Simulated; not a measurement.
# In_Si in SiC (P6_3mc), charge +1, part 2 of 2

One charge state (+1) of a substitutional impurity in SiC (P6_3mc), run in a cell of 108 host atoms with 1 Si taken out and 1 In put in.

Plane-wave PAW DFT, r2SCAN; relaxation and single points of a defect supercell at fixed charge in a uniform background.

So far: The structure; Geometry, r2SCAN.

### Step 3. Levels and charges at this geometry

Level of this step: plane-wave PAW DFT, r2SCAN; single point of a charged defect supercell on the structure relaxed with r2SCAN; PAW set soft_1.

The relaxed structure is kept and the sampling changed to a 2×2×2 shifted mesh. This run also reports how far each state near the gap is spread.

The sampling is now a 2×2×2 shifted mesh.

qp1.point/input.yaml

```yaml
crystal:
  checkpoint: "../qp1.relax.run"
  host: checkpoint
total_charge: 1
basis:
  ecutwfc: 500
  xc_grid: 2
hamiltonian:
  xc: r2scan
  pseudopotentials: { kind: paw, paw: { folder: soft_1 } }
kpoints:
  mp_grid: { grid: [2, 2, 2], shift: [0.5, 0.5, 0.5] }
scf:
  occupations: { method: fermi_dirac, width: 0.01 }
  max_iter: 100
output:
  forces: true
  eigenvalues: true
  charged_corrections:
    epsilon: [7.09, 7.09, 7.35]
    static_epsilon: [10.43, 10.43, 10.95]
    defect_position: [0.666667, 0.666667, 0.499722]
  eigenstates: { localisation: true }
  populations: true
  band_densities: [{ bands: [v1, v1] }, { bands: [c1, c1] }]
  write_density: true
  write_potential: true
  volumetric_format: npy
checkpoint:
  read: "../qp1.relax.run"
  write: "../qp1.point.run"
  compress: false
  write_wavefunctions: false
  write_every: 100000
```

Launch:

```bash
> dft run input.yaml --threads 4 --pin off --max-ram 15073MiB --backend cpu --events-out ev --progress --plain --runs-dir out
```

Numbers of over 12 decimals in the logs are rounded to 6 here.

The log of the run:

```text
[...]
crystal.checkpoint: the structure is that of <dir>, a `relax` run, at its step 8: its result, under r2scan at a charge of 1 e; 108 atoms read, 0 with a starting moment; crystal.structure_sha256 for this input is
[...]
Crystal: 108 atoms, lattice volume = 1116.095 Å³
Basis set: ecut = 500 eV, 28399 PW (Γ), exchange–correlation on 144×144×240 points (8 copies of the dense FFT grid, shifted against one another)
Bands: 328, of which v1, the nominal top of the filled ones, is band 220 counted from 1 (219 counted from 0)
Symmetry: 1 space group operations
[...]
k-points: 4 of 8 (time reversal used)
[...]
Stability of the state it starts from, as read at its close in the unpolarized treatment: not read negative (Ritz values of 1 − χ₀K, real part plus size of imaginary part, from 1.2 to 1.7, by its mixing steps under no symmetry)
[...]
SCF iter  10: F=-53109.561225 eV  HF=-53109.561225 eV  |F-HF|=1.70e-8  |Δ(HF+E_count)|=   4.26e-9  Δρ=1.06e-6  dr2=2.52e-8  dr2_τ=1.48e-9  ethr=2.27e-11  ⟨swp⟩=14.2  Hψ=9765  notcnv=0
SCF 1 converged in 10 iterations: F = -53109.561225 eV  dr2 = 2.52e-8
[...]
SCF converged after 10 iterations
Free energy (F): -53109.561225 eV
[...]
Internal energy: -53109.555765 eV  (E = F + TS)
E sigma→0 (E₀):  -53109.558495 eV
Entropy (-TS):   -0.005459 eV (-0.051 meV/atom)
Fermi energy:    9.502850 eV
[...]
--- Forces (eV/Å), atoms counted from 1 ---
  atom   1  Si     0.00551981    -0.01869589    -0.01462766
  atom   2  Si     0.03286970    -0.03029197    -0.05230301
  [... 2 atoms left out ...]
  atom   5  Si    -0.57489090     0.26835984    -0.29173044
  [... 23 atoms left out ...]
  atom  29  Si     0.12173217     0.24884758     0.03013732
  [... 23 atoms left out ...]
  atom  53  Si    -0.58502501     0.34255517    -0.33388339
  [... 5 atoms left out ...]
  atom  59  C      0.50160065    -0.36662463     0.23398414
  [... 5 atoms left out ...]
  atom  65  Si    -0.02651797     0.41410640     0.23664144
  [... 5 atoms left out ...]
  atom  71  C      0.45974353    -0.26581508    -0.04719738
  [... 17 atoms left out ...]
  atom  89  Si    -0.06124722    -0.10185143    -0.03612253
  [... 11 atoms left out ...]
  atom 101  In    -0.54273604     0.44377145    -0.13289184
  [... 2 atoms left out ...]
  atom 104  C      0.06923616    -0.13486173     0.09546249
  [... 2 atoms left out ...]
  atom 107  C      0.39830722    -0.31400991     0.18383532
  [... 1 atom left out ...]
  max |Σ_I F_I| component: 4.87e-2 eV/Å
[...]
F Makov-Payne    = n/a  (the rows are of the electrons' constant alone; dft place-levels tells what screens the charge)
[...]
--- Band table (eV) ---
[...]
[... further k-points left out ...]
--- Löwdin populations: 108 sites ---
  site symbol       q [e]
     0     Si      2.9251
     1     Si      2.9278
  [... 2 atoms left out ...]
     4     Si      2.9303
  [... 23 atoms left out ...]
    28     Si      2.9379
  [... 23 atoms left out ...]
    52     Si      2.9305
  [... 5 atoms left out ...]
    58      C      4.9500
  [... 5 atoms left out ...]
    64     Si      2.9359
  [... 5 atoms left out ...]
    70      C      4.9014
  [... 17 atoms left out ...]
    88     Si      2.9365
  [... 11 atoms left out ...]
   100     In     12.1990
  [... 2 atoms left out ...]
   103      C      4.9747
  [... 2 atoms left out ...]
   106      C      4.9373
  [... 1 atom left out ...]
  spilling = 0.009880 (of n_electrons = 440.000000)
--- Band densities, each state counted as filled ---
  window                                       electrons  max residual (eV)  cut levels
  bands: [v1, v1]                               2.000000             2.4e-9           0
  bands: [c1, c1]                               2.000000             5.5e-6           0
```

Wall time 4.9 min (4 threads of Arm Neoverse V1, shared host); peak memory 8.2 GiB; 18 min of CPU time.

Reading the cycles: dr2 is the Hartree energy of the density residual (eV), the measure of convergence; HF is the Harris–Foulkes estimate of the energy, which meets the free energy F at convergence.

Under r2SCAN at a 2×2×2 shifted mesh the largest force component on this structure is 0.59 eV/Å, so it isn't at rest in these settings.

States next to the filling edge at the first k-point, on the run's own zero (eigenstates.tsv). The participation number counts the atoms that a state is spread over, of 108; bands count from 0.

| spin | band | energy (eV) | occupation | participation | largest share on | share |
| --- | --- | --- | --- | --- | --- | --- |
| both | 214 | 8.824 | 2.00 | 67.2 | C59 | 0.05 |
| both | 215 | 8.889 | 2.00 | 62.1 | C56 | 0.04 |
| both | 216 | 9.019 | 2.00 | 64.5 | C19 | 0.03 |
| both | 217 | 9.062 | 2.00 | 71.3 | C43 | 0.04 |
| both | 218 | 9.156 | 2.00 | 61.8 | C104 | 0.05 |
| both | 219 | 9.346 | 2.00 | 33.0 | C104 | 0.10 |
| both | 220 | 9.530 | 0.13 | 17.0 | C71 | 0.19 |
| both | 221 | 12.396 | 0.00 | 100.7 | Si3 | 0.02 |
| both | 222 | 12.437 | 0.00 | 100.2 | Si4 | 0.02 |
| both | 223 | 12.687 | 0.00 | 97.1 | Si3 | 0.02 |
| both | 224 | 12.707 | 0.00 | 95.9 | Si15 | 0.02 |

Valence electrons by atom (Löwdin), nearest atoms first, with the excess over far atoms of the same element, which can also hold differences between inequivalent host sites (the log counts sites from 0):

| atom | distance from the centre (Å) | electrons | excess |
| --- | --- | --- | --- |
| In101 | 0.02 | 12.199 | - |
| C59 | 2.10 | 4.950 | -0.020 |
| C107 | 2.11 | 4.937 | -0.033 |
| C104 | 2.13 | 4.975 | 0.005 |
| C71 | 2.17 | 4.901 | -0.069 |
| Si89 | 3.08 | 2.937 | 0.003 |
| Si29 | 3.08 | 2.938 | 0.004 |
| Si53 | 3.10 | 2.930 | -0.003 |

Valence density in the ac plane at fractional y = 0.667, through the centre, with atoms of Si and C and In within 0.45 Å of it. It is the smooth field of the valence electrons, not physical close to the nuclei.

Ten steps, logarithmic in the rise over the least value, from '0' (0.07 × 1e0 e/Å³) to '9' (7.84 × 1e0 e/Å³), each cell a mean:
```
33222223333222233333222233
54310124554210134553201235
66432245665422346665322356
65432345665432345665433456
33222223333222223332222223
00122210000122210001222210
01244421001344320002344320
01345431002344421012344321
00123321001233210001233210
01122211001122111111122210
22333332223332235653233332
13333343123333369997433332
33222223333211258986311233
54310134554210134543101245
66432245665322345654322356
65432345665433456665433456
33222223333222334443322233
00122210000122210001222100
01234421001344320001344310
01345431002344421012444320
00123321001233210001233210
01122211001122210001222210
22333333223333332223333332
13343343123433432123433432
```
Columns run along a (9.2 Å), rows up along c (15.1 Å). Atoms in or near the plane, at fractional coordinates: Si at (0.00, 0.50), Si at (0.00, 0.00), C at (0.00, 0.87), C at (0.00, 0.37), Si at (0.33, 0.50), Si at (0.33, 0.00), C at (0.33, 0.87), C at (0.33, 0.37), In at (0.67, 0.50), Si at (0.67, 0.00), C at (0.67, 0.87), C at (0.67, 0.36).

Electrostatic potential energy in the ac plane at fractional y = 0.667, through the centre, with atoms of Si and C and In within 0.45 Å of it. With pseudopotentials it is smooth inside the atoms' cores, unlike the true potential.

Ten even steps from '0' (-27 eV) to '9' (13 eV), each cell a mean:
```
21589962222799851213899731
57899997557999987568999986
02798983004898971016888850
14776785115876773126766862
99877789999877899999877899
99999999999999999999999999
99988899999988899999988899
99876689999866789999866789
99887789999877889999877899
99999999999999999999999999
46899986557899975446899875
41489851321799720001689722
21589851212799730002799731
57899987558999986567999986
02898983004899983237999850
14776774115877760016877862
99877789999877888788877899
99999999999999999999999999
99988899999988899999988999
99876789999866789999766899
99877789999877889999877899
99999999999999999999999999
46899986447899986457999875
41489851331689841422788722
```
Columns run along a (9.2 Å; values clipped at the 3rd and 97th percentile), rows up along c (15.1 Å). Atoms in or near the plane, at fractional coordinates: Si at (0.00, 0.50), Si at (0.00, 0.00), C at (0.00, 0.87), C at (0.00, 0.37), Si at (0.33, 0.50), Si at (0.33, 0.00), C at (0.33, 0.87), C at (0.33, 0.37), In at (0.67, 0.50), Si at (0.67, 0.00), C at (0.67, 0.87), C at (0.67, 0.36).

From the caveats of place-levels on the r2SCAN run of this state at a 2×2×2 shifted mesh, each cut to its opening words:

- charge +1: it parts from the run at its places by a charge that spreads by about 2.3 Å along one vector (1.4 Å or more is wide), by its potential at epsilon [7.09, 7.09, [...]
- charge +1: the host's ions (past the first shell or, of a walk that freed a part, those that it held) aren't shown at rest: they stand up to 0.069 Å off their sites, 1.88 [...]
- charge +1: its sublattices stand up to 0.0183 Å off the host's, which by the two runs' forces adds about +0.02 eV to its energy against the host's, and moves the band [...]

### Step 4. Summary of results

```yaml
charge: +1
total_moment: none, the run has no spin polarisation
energy_over_the_lowest_state_of_this_charge_uncorrected: 0.04 eV
energy_gained_in_the_first_finished_relaxation_of_this_state_as_set_up: 5.60 eV, from the randomly displaced start
largest_displacement_from_the_ideal_sites: 0.28 Å
neighbours_of_in101: C 2.10, C 2.11, C 2.12, C 2.18, Si 3.07, Si 3.07, Si 3.10, Si 3.10, Si 3.11, Si 3.11, Si 3.13, Si 3.13 Å
move_of_in101_off_its_site: 0.03 Å
states_at_the_filling_edge: filled in part
```

**Reading.** At charge +1 the cell relaxes by 5.60 eV from its start (a figure that depends in part on that start) in its first finished relaxation; after the last one (r2SCAN) atoms stand up to 0.28 Å from the ideal sites. place-levels (r2SCAN) holds charge +1 at 2 μB (lowest) and 0 μB (0.00 eV over the lowest), and puts (+1/0) at -0.03 eV (with band filling) above the valence top, with a gap of 2.37 eV. Another run of this charge, with another spin or start, lies 0.04 eV lower under r2SCAN at a 2×2×2 shifted mesh, a margin that sampling or further relaxation can turn. The energy fell by 5.597 eV from the randomly displaced start; against the sites as typed, C71 ends farthest off, by 0.28 Å, once the mean shift is taken out. Under r2SCAN at a 2×2×2 shifted mesh, some levels at the filling edge are filled in part, under a smearing of 0.01 eV. Keep in mind: r2SCAN makes the gap too small and tends to spread out bound carriers; spin–orbit coupling, which can matter with heavy atoms, is left out; force components of up to 0.59 eV/Å remain in a run at the final settings.

[Logs are printed without paths, hosts, clocks, repeated set-up lines and the standing remarks that a program may print on its own settings, such as how far it seeks lower states.]

[Hosts, paths, dates, database ids (printed as entryN), source tags and the programs' standing remarks are cut or masked in the printed files.]

[A defect's name tells the site on which it was built; relaxed atoms can leave that site.]

[For some hosts the program warned that the k-mesh of the response run may be too coarse for force constants and the static dielectric constant; such warnings are not shown here.]
